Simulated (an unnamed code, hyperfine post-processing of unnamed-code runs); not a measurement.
# HfSiO4: muon and muonium states

Wanted: stable muon positions in HfSiO4, their energies and their couplings to electrons and nuclei. The muon is a hydrogen atom in the runs.

Method: DFT, PBE, plane-wave PAW, PAW set soft_2, spin-polarised where the cell is neutral, scalar-relativistic, in the unnamed code.

This is a report of a sequence of runs, with most program output left out.

**1. Starting point**

The cell holds 25 atoms: 4 Hf, 4 Si, 16 O and 1 H. Cell: a = 5.522 Å, b = 5.522 Å, c = 9.295 Å, α = 90.0°, β = 90.0°, γ = 65.4°. It derives from HfSiO4 (Hafnon). Nearest the centre at fractional (0.005, 0.498, 0.512): H25 at 0.00 Å, O19 at 1.80 Å, O13 at 1.82 Å, O22 at 1.91 Å, O16 at 1.94 Å, Si8 at 2.21 Å, Hf3 at 2.44 Å, O11 at 2.60 Å. The cell carries charge +1.

**2. Start at (0.005, 0.498, 0.512), cell charge +1**

The muon is put into a void, 1.80 Å from the nearest atom. The cell has one electron fewer, as for a bare positive muon.

The input, input.yaml:

```yaml
crystal:
  lattice:
    - [3.28625, -3.28625, -2.9816]
    - [3.28625, -3.28625, 2.9816]
    - [-6.5725, -6.5725, 0.0]
  atoms:
    - { symbol: Hf, position: [0.5, 0.5, 0.5] }
    - { symbol: Hf, position: [0.0, 0.0, 0.0] }
    - { symbol: Hf, position: [0.0, 0.5, 0.25] }
    - { symbol: Hf, position: [0.5, 0.0, 0.75] }
    - { symbol: Si, position: [0.0, 0.0, 0.5] }
    - { symbol: Si, position: [0.5, 0.5, 0.0] }
    - { symbol: Si, position: [0.5, 0.0, 0.25] }
    - { symbol: Si, position: [0.0, 0.5, 0.75] }
[... 13 atom lines left out ...]
    - { symbol: O, position: [0.27245, 0.41205, 0.65775] }
    - { symbol: O, position: [0.77245, 0.41205, 0.09225] }
    - { symbol: O, position: [0.27245, 0.91205, 0.59225] }
    - { symbol: H, position: [0.00488, 0.49817, 0.51243] }
total_charge: 1
kpoints:
  mp_grid: { grid: [2, 2, 1] }
scf:
  lower_state_search: "off"
  occupations: { method: fermi_dirac, width: 0.02 }
hamiltonian:
  xc: pbe
output:
  efg:
    contact_densities: true
    quadrupole_moments_barn: { Hf: 3.365, O: -0.02558 }
  forces: true
# [... lines on directions and stored grids left out ...]
relax:
  f_tol: 0.03
  max_steps: 35
```

Command:

```
dft run input.yaml --threads 2 --pin off --max-ram 5120MiB --backend cpu --events-out ev --progress --plain --runs-dir out
```

The job ended after 64 s (2 threads of Arm Neoverse V2, shared host; peak memory 0.77 GiB).

Step by step:

```tsv
step	energy less that of the first step (eV)	largest force component (eV/Å)
1	0.0000	2.3368
2	-0.6483	0.8129
3	-0.9127	0.6696
4	-1.2197	1.1249
5	-1.6030	1.2825
6	-2.0620	0.7960
7	-2.2910	0.4170
8	-2.3983	0.1932
9	-2.4152	0.1306
10	-2.4148	0.3105
11	-2.4184	0.0576
12	-2.4193	0.0220
```

Relaxation step 10 was tried and not accepted.

The atoms that moved most (Å):

```tsv
atom	dx	dy	dz	length
H25	0.336	-0.225	0.666	0.779
O19	-0.369	0.026	0.100	0.383
O16	0.260	0.003	-0.082	0.273
O10	0.003	-0.172	0.002	0.172
O17	-0.056	0.125	0.013	0.137
Hf3	0.034	0.126	-0.026	0.133
O24	0.084	0.014	-0.088	0.122
O14	0.007	0.112	-0.043	0.121
```

Final coordinates:

```xyz
25
Lattice="3.2862 -3.2862 -2.9816 3.2862 -3.2862 2.9816 -6.5725 -6.5725 0.0000" Properties=species:S:1:pos:R:3 pbc="T T T"
Hf   -0.0233   -6.5669   -0.0704
Hf   -0.0180    0.0235   -0.0314
Hf    0.0337   -3.1602    1.4651
Hf   -3.3065   -6.5917   -1.5279
Si   -3.2861   -3.3917    0.0107
Si    3.2753   -3.2477   -0.0235
Si   -0.0200   -3.2810   -1.5046
Si   -3.2986   -6.5981    1.4348
O     2.0648   -3.3316    1.0611
O    -1.2093   -6.7443   -1.9053
O    -0.0551   -4.4976   -0.4056
O    -0.1038  -11.0600   -0.4396
O     1.2343   -6.4954   -1.9574
O    -2.0667   -9.7463    1.0315
O     0.0691   -2.0506   -0.4367
O     0.2598   -8.6434   -0.4985
O     2.0173   -6.4479    0.4294
O    -4.5158   -6.4795    0.3767
O    -0.3693   -5.3343    2.0066
O    -3.3817   -8.6236   -1.1156
O     4.4608   -6.6407    0.3659
O    -2.0757   -6.6591    0.3595
O     3.3218   -4.4588   -1.1105
O     0.0842   -7.7707    1.8195
H    -1.3785   -5.2460    2.1369
```

Nearest to the muon at the end: O 1.02 Å, O 1.69 Å, Si 2.16 Å, O 2.38 Å, O 2.42 Å, O 2.44 Å. The second moment of the nuclear dipoles gives a zero-field width Δ of 0.023 μs⁻¹, carried by rare isotopes, so the decay isn't the Gaussian Kubo-Toyabe form.

**3. Start at (0.005, 0.498, 0.512), neutral cell**

The muon is put into a void, 1.80 Å from the nearest atom. The cell keeps the electron, as for muonium.

input.yaml: that of step 2 with these lines changed.

```diff
@@ -30,4 +30,5 @@
     - { symbol: O, position: [0.27245, 0.91205, 0.59225] }
-    - { symbol: H, position: [0.00488, 0.49817, 0.51243] }
-total_charge: 1
+    - { symbol: H, position: [0.00488, 0.49817, 0.51243], spin: 0.8 }
+magnetization:
+  spin_polarized: true
 kpoints:
```

Elapsed: 90 s, on 2 threads; peak memory 0.85 GiB.

The steps of the relaxation:

```tsv
step	energy less that of the first step (eV)	largest force component (eV/Å)
1	0.0000	1.3188
2	-0.2632	0.5671
3	-0.3579	0.2449
4	-0.3882	0.2069
5	-0.4016	0.1506
6	-0.4109	0.1596
7	-0.4122	0.1268
8	-0.4145	0.0079
9	-0.4145	0.0079
```

The atoms that moved most (Å):

```tsv
atom	dx	dy	dz	length
H25	0.179	0.201	0.012	0.270
O13	-0.051	0.227	0.041	0.236
O19	0.224	-0.052	-0.042	0.233
O17	0.003	-0.075	-0.030	0.080
O11	-0.073	0.002	0.028	0.078
O22	0.000	-0.061	0.010	0.061
O16	-0.056	-0.001	-0.010	0.057
O24	0.015	-0.034	0.035	0.051
```

Final coordinates:

```cif
data_structure
_symmetry_space_group_name_H-M 'P 1'
_symmetry_Int_Tables_number 1
_cell_length_a 5.5217
_cell_length_b 5.5217
_cell_length_c 9.2949
_cell_angle_alpha 90.000
_cell_angle_beta 90.000
_cell_angle_gamma 65.365
_cell_volume 257.60
loop_
_atom_site_label
_atom_site_type_symbol
_atom_site_fract_x
_atom_site_fract_y
_atom_site_fract_z
_atom_site_occupancy
Hf1 Hf 0.50013 0.49999 0.50008 1
Hf2 Hf 0.00015 0.99996 0.00301 1
Hf3 Hf 0.00022 0.49990 0.25384 1
Hf4 Hf 0.50012 0.00003 0.75327 1
Si5 Si 0.00011 0.00001 0.49941 1
Si6 Si 0.50016 0.49998 0.00216 1
Si7 Si 0.50024 0.99991 0.25210 1
Si8 Si 0.00013 0.50003 0.75396 1
O9 O 0.22671 0.58716 0.09438 1
O10 O 0.73012 0.07866 0.59383 1
O11 O 0.40165 0.27138 0.34767 1
O12 O 0.90926 0.77370 0.84570 1
O13 O 0.88405 0.25819 0.39438 1
O14 O 0.41076 0.77290 0.90880 1
O15 O 0.22873 0.08623 0.15857 1
O16 O 0.72500 0.58205 0.66206 1
O17 O 0.59878 0.72849 0.34772 1
O18 O 0.09083 0.22619 0.84555 1
O19 O 0.11594 0.74145 0.39468 1
O20 O 0.58943 0.22696 0.90891 1
O21 O 0.77179 0.91356 0.15861 1
O22 O 0.27548 0.41830 0.66231 1
O23 O 0.77371 0.41281 0.09430 1
O24 O 0.27024 0.92174 0.59365 1
H25 H 0.00112 0.49860 0.48348 1
```

Nearest to the muon at the end: O 1.89 Å, O 1.89 Å, Hf 2.13 Å, O 2.17 Å, O 2.17 Å, O 2.40 Å. The cell keeps 1.00 μB; muon coupling A_iso 3884 MHz.

**4. Start at (0.295, 0.672, 0.009), cell charge +1**

The muon is put 1.05 Å from its nearest atom, a rough guess at a bonding site. The cell has one electron fewer, as for a bare positive muon.

input.yaml: that of step 3 with these lines changed.

```diff
@@ -30,5 +30,4 @@
     - { symbol: O, position: [0.27245, 0.91205, 0.59225] }
-    - { symbol: H, position: [0.00488, 0.49817, 0.51243], spin: 0.8 }
-magnetization:
-  spin_polarized: true
+    - { symbol: H, position: [0.29524, 0.67241, 0.00857] }
+total_charge: 1
 kpoints:
@@ -45,3 +44,2 @@
   forces: true
-# [... lines on directions and stored grids left out ...]
 relax:
```

The job ended after 68 s (2 threads; peak memory 0.76 GiB; 2.1 min of CPU time).

Relaxation path:

```tsv
step	energy less that of the first step (eV)	largest force component (eV/Å)
1	0.0000	20.3238
2	-2.6211	8.5876
3	-3.6210	2.4149
4	-3.8339	1.5898
5	-4.1623	2.1171
6	-4.5391	2.6294
7	-5.1043	2.5569
8	-5.6452	2.1967
9	-6.2015	1.3296
10	-6.5384	0.6184
11	-6.6656	0.3592
12	-6.7326	0.3150
13	-6.8046	0.5119
14	-6.8021	1.5014
15	-6.8368	0.1584
16	-6.8421	0.0305
17	-6.8422	0.0293
```

Relaxation step 14 was tried and not accepted.

The atoms that moved most (Å):

```tsv
atom	dx	dy	dz	length
H25	-1.109	1.264	-0.293	1.707
O18	0.052	-0.326	0.068	0.337
O9	0.031	0.305	-0.115	0.327
O20	0.227	-0.069	-0.017	0.238
Si6	0.163	-0.066	-0.026	0.178
O14	0.042	-0.151	0.074	0.173
O12	0.142	-0.065	0.041	0.161
O17	0.032	-0.136	0.004	0.140
```

The relaxed structure:

```cif
data_structure
_symmetry_space_group_name_H-M 'P 1'
_symmetry_Int_Tables_number 1
_cell_length_a 5.5217
_cell_length_b 5.5217
_cell_length_c 9.2949
_cell_angle_alpha 90.000
_cell_angle_beta 90.000
_cell_angle_gamma 65.365
_cell_volume 257.60
loop_
_atom_site_label
_atom_site_type_symbol
_atom_site_fract_x
_atom_site_fract_y
_atom_site_fract_z
_atom_site_occupancy
Hf1 Hf 0.50354 0.50875 0.50129 1
Hf2 Hf 0.99782 0.01623 0.99952 1
Hf3 Hf 0.00065 0.50398 0.26296 1
Hf4 Hf 0.50565 0.01283 0.74777 1
Si5 Si 0.00431 0.00679 0.50294 1
Si6 Si 0.52178 0.51303 0.99261 1
Si7 Si 0.50761 0.00702 0.24978 1
Si8 Si 0.00354 0.51719 0.74802 1
O9 O 0.22598 0.54780 0.06674 1
O10 O 0.72373 0.09258 0.58755 1
O11 O 0.41781 0.28979 0.33504 1
O12 O 0.92090 0.79508 0.83639 1
O13 O 0.91767 0.28475 0.41430 1
O14 O 0.41441 0.79947 0.91609 1
O15 O 0.22783 0.07854 0.16386 1
O16 O 0.72458 0.59281 0.66441 1
O17 O 0.59999 0.74106 0.35014 1
O18 O 0.10534 0.26770 0.86315 1
O19 O 0.10040 0.73920 0.40452 1
O20 O 0.61339 0.24725 0.89573 1
O21 O 0.78177 0.91282 0.15459 1
O22 O 0.27180 0.41390 0.65172 1
O23 O 0.77166 0.42316 0.10055 1
O24 O 0.26922 0.91795 0.60211 1
H25 H 0.16388 0.44273 0.99678 1
```

Nearest to the muon at the end: O 1.02 Å, O 1.69 Å, Si 2.17 Å, O 2.37 Å, O 2.41 Å, O 2.44 Å. The second moment of the nuclear dipoles gives a zero-field width Δ of 0.023 μs⁻¹, carried by rare isotopes, so the decay isn't the Gaussian Kubo-Toyabe form.

**5. Start at (0.164, 0.443, -0.003), neutral cell**

The electron is added to the relaxed positive state, to see whether it binds there.

The input, input.yaml:

```yaml
crystal:
  lattice:
    - [3.28625, -3.28625, -2.9816]
    - [3.28625, -3.28625, 2.9816]
    - [-6.5725, -6.5725, 0.0]
  atoms:
    - { symbol: Hf, position: [0.503537015, 0.5087472009, 0.5012895759] }
    - { symbol: Hf, position: [-0.0021817694, 0.0162276654, -0.0004751188] }
    - { symbol: Hf, position: [0.0006455878, 0.5039837897, 0.2629606809] }
    - { symbol: Hf, position: [0.5056504825, 0.0128303945, 0.7477722706] }
    - { symbol: Si, position: [0.0043063294, 0.0067937668, 0.5029370759] }
    - { symbol: Si, position: [0.521780689, 0.5130324285, -0.0073905383] }
    - { symbol: Si, position: [0.5076060032, 0.0070200467, 0.2497846975] }
    - { symbol: Si, position: [0.0035365766, 0.5171942661, 0.7480234465] }
[... 13 atom lines left out ...]
    - { symbol: O, position: [0.271797754, 0.413898338, 0.6517203063] }
    - { symbol: O, position: [0.7716599669, 0.423158376, 0.1005546437] }
    - { symbol: O, position: [0.2692206233, 0.9179506961, 0.6021057206] }
    - { symbol: H, position: [0.1638847629, 0.4427282464, -0.0032169353], spin: 0.8 }
magnetization:
  spin_polarized: true
kpoints:
  mp_grid: { grid: [2, 2, 1] }
scf:
  lower_state_search: "off"
  occupations: { method: fermi_dirac, width: 0.02 }
hamiltonian:
  xc: pbe
output:
  efg:
    contact_densities: true
    quadrupole_moments_barn: { Hf: 3.365, O: -0.02558 }
  forces: true
# [... lines on directions and stored grids left out ...]
relax:
  f_tol: 0.03
  max_steps: 35
```

Elapsed: 1.8 min, on 2 threads; peak memory 0.86 GiB.

Relaxation path:

```tsv
step	energy less that of the first step (eV)	largest force component (eV/Å)
1	0.0000	0.5228
2	-0.0232	0.2495
3	-0.0321	0.1035
4	-0.0329	0.0796
5	-0.0345	0.0481
6	-0.0352	0.0340
7	-0.0355	0.0141
```

The atoms that moved most (Å):

```tsv
atom	dx	dy	dz	length
H25	0.015	0.049	-0.045	0.069
O9	0.008	0.046	-0.016	0.050
O13	0.000	-0.046	0.005	0.046
Hf3	0.039	0.002	0.010	0.040
O19	-0.011	-0.027	0.013	0.032
O21	-0.017	0.022	0.013	0.031
O15	-0.007	-0.022	0.018	0.030
Si5	0.007	-0.021	0.010	0.024
```

Final coordinates:

```xyz
25
Lattice="3.2862 -3.2862 -2.9816 3.2862 -3.2862 2.9816 -6.5725 -6.5725 0.0000" Properties=species:S:1:pos:R:3 pbc="T T T"
Hf    0.0405   -6.6241    0.0215
Hf    0.0337   -0.0486    0.0384
Hf   -0.0307   -3.3850    1.5104
Hf   -3.2095   -6.6262   -1.4725
Si   -3.2623   -3.3629    0.0173
Si    3.4499   -3.3412   -0.0326
Si    0.0408   -3.3372   -1.4821
Si   -3.2122   -6.6216    1.5286
O     2.1127   -2.9353    0.9435
O    -1.1755   -6.5504   -1.8761
O     0.1365   -4.5438   -0.3906
O     0.1409  -11.1194   -0.3754
O     1.2281   -6.7203   -1.8819
O    -2.0406  -10.0069    1.1473
O    -0.0774   -2.1058   -0.4268
O    -0.0501   -8.6951   -0.3931
O     2.0976   -6.7166    0.4382
O    -4.4382   -6.8981    0.4693
O     0.0896   -5.4445    1.9174
O    -3.0505   -8.7076   -1.0949
O     4.5359   -6.5626    0.4042
O    -2.0304   -6.5380    0.4302
O     3.2567   -4.5722   -1.0380
O    -0.0647   -7.8722    1.9365
H     2.0301   -1.9231    0.7860
```

Nearest to the muon at the end: O 1.03 Å, O 1.63 Å, Si 2.17 Å, O 2.39 Å, O 2.41 Å, Si 2.42 Å. The cell keeps 1.00 μB; muon coupling A_iso 66.93 MHz.

**6. The sites together**

```tsv
start	cell charge	energy above the lowest of this charge (eV)	nearest atoms (Å)	A_iso (MHz)	Δ (μs⁻¹)
1	+1	0.00	O 1.02, O 1.69	-	0.023
1	0	0.00	O 1.89, O 1.89	3884	-
2	+1	0.00	O 1.02, O 1.69	-	0.023
2	0	0.33	O 1.03, O 1.63	66.93	-
```

**7. What came out**

```json
{
 "lowest site found, positive muon": "O 1.02, O 1.69 Å; Δ 0.023 μs⁻¹",
 "lowest site found, muonium": "O 1.89, O 1.89 Å; A_iso 3884 MHz"
}
```

**Reading.** The positive muon binds to one O at 1.02 Å. The lowest neutral state keeps 87 % of free muonium's measured coupling (4463 MHz, which PBE overshoots by a few per cent), a compact atom in a cage. In zero field the polarisation of the positive muon would relax on a scale of 1/Δ = 43 μs. Free of nuclear spins, muonium would precess near 14 MHz per mT in a weak transverse field; couplings to neighbouring nuclei split and damp that line. Two starts end with the same nearest neighbours, probably on sites alike in the crystal; the cell's shape and the force tolerance can still part their energies a little. Only a few starting points were tried, so a lower site may exist. The muon is held at rest: its zero-point motion, several tenths of an eV, can reorder sites and changes contact couplings. A charged cell sits in a uniform background, and the muon's images lie only 5.5 Å apart, which can shift site energies by tenths of an eV. Semilocal functionals tend to spread the electron of a neutral centre too far.

[Logs are printed without paths, hosts, clocks, repeated set-up lines and the standing remarks that a program may print on its own settings, such as how far it seeks lower states.]

[Hosts, paths, dates, database ids (printed as entryN), source tags and the programs' standing remarks are cut or masked in the printed files.]
